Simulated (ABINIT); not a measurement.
## AgI (F-43m): ε∞ against volume

The cell of AgI (F-43m) is scaled evenly and the response computed anew at each volume, on one mesh.

Cell: a, b, c = 4.577, 4.577, 4.577 Å (primitive vectors), 2 atoms.

Method: ABINIT 10.8.3, PBE, independent particles, k-mesh 9×9×9, Lorentzian half width 0.04 eV.

Launch of the response step: `optic optic.abi`. The series took 9.1 min in all, its band step included, on 4 threads of Intel(R) Xeon(R) Processor @ 2.70GHz (shared host).

```
V/V₀  V (Å³, primitive cell)     ε∞
0.94                   63.74      ?
0.97                   65.77  5.798
1.00                   67.80  5.688
1.03                   69.84  5.579
1.06                   71.87  5.477
```

For small changes the quantity should be close to linear in ln V.

Working, on the rows shown:

| x = ln(V/V₀) | y = ε∞ |
| --- | --- |
| -0.0304592 | 5.798 |
| 0 | 5.688 |
| 0.0295588 | 5.579 |
| 0.0582689 | 5.477 |

Means: x̄ = 0.014342, ȳ = 5.6355. Σ(x − x̄)(y − ȳ) = -0.01586, Σ(x − x̄)² = 0.004374. Slope = -0.01586 / 0.004374 = -3.625; intercept = ȳ − slope · x̄ = 5.6875. The line misses the rows shown by at most 0.0013.

Q: Predict the last column of the withheld row from the fit.

A: At x = -0.061875 the line gives y = 5.9118. The run gave 5.920, so the extrapolation is off by 0.0082, 1.9 % of the range in the table.

Between the rows on either side of x = 0 the slope is (5.579 − 5.798) / (0.029559 − (-0.030459)) = -3.649. So d ln ε∞/d ln V = -0.64 at V₀: ε∞ rises under slight compression. Fixed polarisabilities with Lorentz local fields (Clausius-Mossotti) would give −(ε − 1)(ε + 2)/3ε = -2.11, so the polarisability itself falls as the cell is compressed. The cell comes from an older database entry, whose edges can be off by a per cent or so. Excitons are left out and so are local fields; PBE gaps are as a rule too small. The values come from a sum over the points of one k-mesh and carry its error, which grows as the direct gap shrinks. Spin-orbit coupling is left out.

[Logs are printed without paths, hosts, clocks, repeated set-up lines and the standing remarks that a program may print on its own settings, such as how far it seeks lower states.]
